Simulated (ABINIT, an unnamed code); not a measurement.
# InP (F-43m): Bethe-Salpeter spectra with ABINIT, part 3 of 3

Wanted: excitons and ε₂ of InP (F-43m), with cost.

ABINIT 10.8.3.22 (patched build) and the unnamed code; PBE and many-body steps on it, plane waves. Known limits of the many-body steps: not at the basis limit; exchange with frozen shells missing; mesh may overstate the screening; no spin-orbit coupling; coarse k mesh; bindings not settled in the k mesh.

So far. Step 13 (Empty states on the mesh, 6×6×6 mesh, 23 bands): On this mesh the gap is 1.045 eV.

The database entry behind the starting cell differs from later determinations by our own check (0.1 to 0.3 % short, probably kX units), so it need not match the best structure at ambient conditions.

### 14. Denser, shifted k mesh (6×6×6)

This step: Bethe-Salpeter equation on PBE with a scissors shift, plane waves, norm-conserving pseudopotentials.

Input file run.abi:

```
acell 3*1.0 Angstrom
rprim 
  -0.000000000000 2.930500000000 2.930500000000
  2.930500000000 -0.000000000000 2.930500000000
  2.930500000000 2.930500000000 -0.000000000000
ntypat 2
znucl 49 15
natom 2
typat 1 2
xred 
  0.000000000000 0.000000000000 0.000000000000
  0.250000000000 0.250000000000 0.250000000000
pp_dirpath "pseudos"
pseudos "In.upf, P.upf"
ecut 31
ngkpt 6 6 6
nshiftk 1
shiftk 0.11 0.21 0.31
kptopt 3
chksymbreak 0
istwfk *1
occopt 1
irdwfk 1
optdriver 99
bs_calctype 1
mbpt_sciss 0.324 eV
bs_loband 7
nband 13
bs_exchange_term 1
bs_coulomb_term 21
bs_coupling 0
bs_algorithm 2
bs_freq_mesh 0 7 0.05 eV
zcut 0.15 eV
ecuteps 3
ecutwfn 15.5
inclvkb 2
mdf_epsinf 10.91
irdden 1
bs_haydock_niter 300
bs_haydock_tol -0.02 0
indata_prefix "in"
outdata_prefix "out"
tmpdata_prefix "tmp"
```

On the command line:

```console
> abinit run.abi > log
```

Numbers of over 12 decimals in the logs are rounded to 6 here.

The log of the run:

```text
.Version 10.8.3.22 of ABINIT. v10.8.2 released Aug 2026.

 Symmetries : space group F-4 3 m (#216); Bravais cF (face-center cubic)
[... echo of the input left out ...]
== DATASET  1 ==================================================================
-   mpi_nproc: 1, omp_nthreads: -1 (-1 if OMP is not activated)

--- !DatasetInfo
iteration_state: {dtset: 1, }
dimensions: {natom: 2, nkpt: 216, mband: 13, nsppol: 1, nspinor: 1, nspden: 1, mpw: 1005, }
cutoff_energies: {ecut:  15.5, pawecutdg:  -1.0, }
[...]
0.0500  12.4169   0.0327  11.2534   0.0186  12.5289   0.0292
   0.1000  12.4325   0.0660  11.2625   0.0374  12.5430   0.0588
[...]
0.4000  12.7694   0.3159  11.4523   0.1641  12.8424   0.2672
   0.4500  12.8747   0.3763  11.5091   0.1898  12.9337   0.3128

== END DATASET(S) ==============================================================
================================================================================

 -outvars: echo values of variables after computation  --------
           etotal      0.0000000000E+00
            nband          13
             nkpt         216
          spgroup         216
 [... the other variables as echoed above ...]

 Calculation completed.
```

This step gave:

```yaml
direct_gap_of_the_transition_levels: 1.369 eV
transitions_in_the_window: 2592
coulomb_term_of_one_mesh_cell: 0.1692 eV
```

The ε₂ has structure finer than the step of the table below, so its rows give means over 0.2 eV, whole bins alone (the curve runs from 0 to 6.95 eV). Peaks (eV: height): BSE 1.20: 5.97, 2.65: 18.0, 4.15: 22.3; no electron-hole interaction 1.40: 5.06, 2.90: 14.2, 4.40: 23.1; Kohn-Sham, no shift 1.05: 5.02, 2.55: 14.3, 4.10: 23.1.

Mean over the three Cartesian directions of q; broadening 0.15 eV; transition window only. Limits: finite bands, cutoff and mesh; exchange with frozen shells missing; no spin-orbit coupling; exciton not shown settled in the k mesh. ε₂ against photon energy; means over each step:

| photon energy (eV) | BSE | no electron-hole interaction | Kohn-Sham, no shift |
| --- | --- | --- | --- |
| 0.2 | 0.116 | 0.0735 | 0.131 |
| 0.4 | 0.258 | 0.158 | 0.305 |
| 0.6 | 0.475 | 0.273 | 0.622 |
| 0.8 | 0.923 | 0.464 | 1.52 |
| 1.0 | 2.35 | 0.896 | 4.11 |
| 1.2 | 5.35 | 2.37 | 3.33 |
| 1.4 | 3.49 | 4.53 | 1.92 |
| 1.6 | 2.38 | 2.56 | 1.82 |
| 1.8 | 2.66 | 1.79 | 3.23 |
| 2.0 | 5.38 | 2.15 | 5.86 |
| 2.2 | 9.17 | 4.26 | 8.09 |
| 2.4 | 12.5 | 6.72 | 11.7 |
| 2.6 | 17.0 | 9.22 | 13.5 |
| 2.8 | 14.7 | 13.2 | 9.78 |
| 3.0 | 10.0 | 12.2 | 7.14 |
| 3.2 | 7.79 | 8.61 | 6.75 |
| 3.4 | 8.80 | 6.66 | 9.06 |
| 3.6 | 12.2 | 7.40 | 11.2 |
| 3.8 | 14.5 | 9.99 | 15.0 |
| 4.0 | 18.9 | 12.4 | 21.2 |
| 4.2 | 21.3 | 17.2 | 22.8 |
| 4.4 | 16.8 | 22.6 | 18.7 |
| 4.6 | 11.5 | 22.0 | 12.6 |
| 4.8 | 8.10 | 16.0 | 10.6 |
| 5.0 | 7.17 | 11.5 | 9.19 |
| 5.2 | 6.22 | 10.1 | 9.00 |
| 5.4 | 6.18 | 8.95 | 9.53 |
| 5.6 | 6.63 | 9.11 | 11.0 |
| 5.8 | 7.95 | 10.1 | 10.7 |
| 6.0 | 7.98 | 11.3 | 7.91 |
| 6.2 | 6.09 | 9.77 | 5.95 |
| 6.4 | 4.80 | 6.94 | 5.65 |
| 6.6 | 4.62 | 5.71 | 6.05 |
| 6.8 | 4.95 | 5.78 | 5.34 |

### 15. Screening cutoff above the file's

Changes to run.abi since step 14:

```diff
@@ -15,6 +15,6 @@
 ecut 31
-ngkpt 6 6 6
+ngkpt 4 4 4
 nshiftk 1
-shiftk 0.11 0.21 0.31
-kptopt 3
+shiftk 0 0 0
+kptopt 1
 chksymbreak 0
@@ -27,16 +27,13 @@
 bs_loband 7
-nband 13
+nband 11
 bs_exchange_term 1
-bs_coulomb_term 21
+bs_coulomb_term 11
 bs_coupling 0
-bs_algorithm 2
-bs_freq_mesh 0 7 0.05 eV
+bs_algorithm 1
+bs_freq_mesh 0 4 0.05 eV
 zcut 0.15 eV
-ecuteps 3
+ecuteps 10.8
 ecutwfn 15.5
 inclvkb 2
-mdf_epsinf 10.91
-irdden 1
-bs_haydock_niter 300
-bs_haydock_tol -0.02 0
+irdscr 1
 indata_prefix "in"
```

On the command line:

```console
> abinit run.abi > log
```

The log of the run:

```text
.Version 10.8.3.22 of ABINIT. v10.8.2 released Aug 2026.

 Symmetries : space group F-4 3 m (#216); Bravais cF (face-center cubic)
[... echo of the input left out ...]
== DATASET  1 ==================================================================
-   mpi_nproc: 1, omp_nthreads: -1 (-1 if OMP is not activated)

--- !DatasetInfo
iteration_state: {dtset: 1, }
dimensions: {natom: 2, nkpt: 8, mband: 11, nsppol: 1, nspinor: 1, nspden: 1, mpw: 998, }
cutoff_energies: {ecut:  15.5, pawecutdg:  -1.0, }
electrons: {nelect:   1.80000000E+01, charge:   0.00000000E+00, occopt:   1.00000000E+00, tsmear:   1.00000000E-02, }

 Exciton: Calculation of dielectric properties by solving the Bethe-Salpeter equation
 in frequency domain and reciprocal space on a transitions basis set.
 Based on a program developed by L. Reining, V. Olevano, F. Sottile,
 S. Albrecht, and G. Onida. Incorporated in ABINIT by M. Giantomassi.

.Using double precision arithmetic ; gwpc =  8

[... cell and pseudopotentials left out ...]
--------------------------------------------------------------------------------

 ==== K-mesh for the wavefunctions ====
 Number of points in the irreducible wedge :     8
[... list of points left out ...]
 Together with 24 symmetry operations and time-reversal symmetry
 yields    64 points in the full Brillouin Zone.

 ==== Q-mesh for the screening function ====
 Number of points in the irreducible wedge :     8
[... list of points left out ...]
 Together with 24 symmetry operations and time-reversal symmetry
 yields    64 points in the full Brillouin Zone.

 vcoul_init : cutoff-mode = AUXILIARY_FUNCTION
 q-points for optical limit:   1
     1)      0.000010    0.000020    0.000030
 setmesh: FFT mesh size selected  =    24x   24x   24
[...]
q = (  0.881375  0.881375  0.000000) [r.l.u.]
 Number of electrons calculated from density =   17.9243; Expected =   18.0000
 average of density, n =  0.052770
 r_s =    1.6539
 omega_plasma =   22.1590 [eV]

. Writing resonant excitonic Hamiltonian on file out_BSR; file size=   0.00 [Gb].
 Direct diagonalization of the resonant excitonic Hamiltonian, Matrix size= 384
. Using LAPACK sequential version.
 Excitonic eigenvalues in eV up to n=   32
   0.98197   0.98333   0.98389   2.54244   2.55126   2.55172   2.58875   2.59532
   2.59567   2.61633   2.61667   2.63560   2.63582   2.63608   2.63638   2.63659
   2.63687   2.63875   2.63878   2.73709   2.73750   2.75448   2.75505   2.75534
   2.75576   2.75670   2.75681   4.13890   4.14269   4.14588   4.15800   4.15976

 First excitonic eigenvalue=    0.98 [eV]
 Last  excitonic eigenvalue=   10.83 [eV]

 GW  direct gap       1.03  0.00 [eV]
 EXC direct gap       0.98  0.00 [eV]
 EXC binding energy   0.05  0.00 [eV]

 Excitonic eigenvalues up to the GW energy gap [eV]
  1 (  0.98  0.00)
  2 (  0.98  0.00)
  3 (  0.98  0.00)

 Macroscopic dielectric function:
 omega [eV] <KS_RPA_nlf>  <GW_RPA_nlf>  <BSE>
   0.0000  42.8291   0.0000  33.1067   0.0000  36.6924   0.0000
   0.0500  42.9450   0.8387  33.1514   0.2918  36.7495   0.3759
   0.1000  43.2965   1.7209  33.2866   0.5910  36.9220   0.7624
[...]
0.4000  51.5162  12.2519  36.3281   3.0977  40.8431   4.1164
   0.4500  54.0534  16.5981  37.3229   3.7892  42.1385   5.0852

 Writing KS-RPA macroscopic dielectric function without local fields to file: out_RPA_NLF_MDF
 Writing GW-RPA macroscopic dielectric function without local fields to file: out_GW_NLF_MDF
 Writing EXC Macroscopic dielectric function to file: out_EXC_MDF

== END DATASET(S) ==============================================================
================================================================================

 -outvars: echo values of variables after computation  --------
           etotal      0.0000000000E+00
            nband          11
             nkpt           8
          spgroup         216
 [... the other variables as echoed above ...]

 Calculation completed.
```

The run ended normally, though the input holds a fault or crude settings.

The fault put into this input: screening cutoff above the file's.

### 16. The runs together

| run | mesh | transitions | broadening (eV) | direct gap (eV) | lowest state (eV) | binding (eV) | mesh cell's term (eV) | tallest peak (eV) | height |
| --- | --- | --- | --- | --- | --- | --- | --- | --- | --- |
| excitons | 4×4×4 | 768 | 0.15 | 1.033 | 0.981 | 0.052 | 0.065 | 1.00 | 78.3 |
| triplet (no exchange term) | 4×4×4 | 384 | 0.15 | 1.033 | 0.955 | 0.078 | 0.065 | - | - |
| beyond Tamm-Dancoff | 4×4×4 | 384 | 0.15 | 1.033 | 0.980 | 0.053 | 0.065 | 1.00 | 75.9 |
| RPA with local fields (no direct term) | 4×4×4 | 768 | 0.15 | 1.033 | - | - | - | 1.05 | 69.5 |
| model screening | 4×4×4 | 768 | 0.15 | 1.033 | - | - | 0.254 | 0.80 | 76.1 |
| shifted k mesh (4×4×4) | 4×4×4 | 768 | 0.15 | 1.634 | - | - | 0.254 | 4.30 | 26.1 |
| denser, shifted k mesh (6×6×6) | 6×6×6 | 2592 | 0.15 | 1.369 | - | - | 0.169 | 4.15 | 22.3 |

### 17. Results

```
excitons                               : lowest state 0.981 eV (not settled in the k mesh)
triplet (no exchange term)             : lowest state 0.955 eV (not settled in the k mesh)
beyond Tamm-Dancoff                    : lowest state 0.980 eV (not settled in the k mesh)
RPA with local fields (no direct term) : tallest peak 1.1 eV
model screening                        : tallest peak 0.8 eV
shifted k mesh (4×4×4)                 : tallest peak 4.3 eV
denser, shifted k mesh (6×6×6)         : tallest peak 4.2 eV
```

What this shows: On the 4×4×4 mesh the lowest exciton lies at 0.981 eV, 0.052 eV below the direct gap; one cell of the mesh carries a screened Coulomb term of 0.06 eV, so this binding is not shown settled. Triplet (no exchange term), against «excitons (4×4×4)»: the lowest state moves by −0.026 eV (keys changed: nband, bs_exchange_term and bs_freq_mesh). Triplets are dark. Beyond Tamm-Dancoff, against «excitons (4×4×4)»: the lowest state stays within 0.01 eV (keys changed: nband, bs_coupling and bs_freq_mesh). RPA with local fields (no direct term), against «excitons (4×4×4)»: the tallest peak goes from 1.00 eV to 1.05 eV (keys changed: bs_coulomb_term, bs_algorithm, bs_haydock_niter and bs_haydock_tol). Model screening, against «excitons (4×4×4)»: the tallest peak goes from 1.00 eV to 0.80 eV (keys changed: bs_coulomb_term, bs_algorithm, irdscr, mdf_epsinf, irdden, bs_haydock_niter and bs_haydock_tol). Shifted k mesh (4×4×4), against «model screening (4×4×4)»: the tallest peak goes from 0.80 eV to 4.30 eV (keys changed: shiftk, kptopt, bs_freq_mesh and ecuteps). Denser, shifted k mesh (6×6×6), against «shifted k mesh (4×4×4)»: the tallest peak goes from 4.30 eV to 4.15 eV (keys changed: ngkpt and bs_freq_mesh). For «beyond Tamm-Dancoff» the program prints the energy to 0.01 eV alone, so further digits and smaller shifts mean nothing. A rigid shift treats all transitions alike. In the G0W0 table the openings from the upper filled bands to the empty bands at the same k run from +0.19 to +0.32 eV (median +0.19), where the shift is +0.32 eV, so peaks stand off by such differences. Lines within a few meV of each other can be one level split by numerical noise, or distinct levels. Screening is static and electronic alone, and only transitions inside the band window count. The 4×4×4 mesh is coarse for this cell, which bears on the long-range parts of exchange and screening. The norm-conserving file of at least one element keeps a d shell over frozen s and p shells of the same row. Exchange with those shells is missing from the self-energy, an error of 0.3 to 0.9 eV in cases checked, whose sign depends on which edge lies on those atoms. The many-body steps are scalar-relativistic: spin-orbit coupling is not in them.

[Paths, hosts, dates, memory and timing lines, banners, echoed tables and standing remarks are left out of the program output.]

[Logs are printed without paths, hosts, clocks, repeated set-up lines and the standing remarks that a program may print on its own settings, such as how far it seeks lower states.]

[Runs of the session that timed out or met a known fault of the program may be left out.]

[Hosts, paths, dates, database ids (printed as entryN), source tags and the programs' standing remarks are cut or masked in the printed files.]

[G0W0 gaps are taken among the corrected bands and points alone; a level outside them can change the order at an edge.]

[Where the unnamed code stands beside ABINIT at settings called matched, ABINIT's density can come from a denser mesh and the files from another edition; pairs whose starting gaps differed by over 0.03 eV were left out, so agreement reads better than it is.]
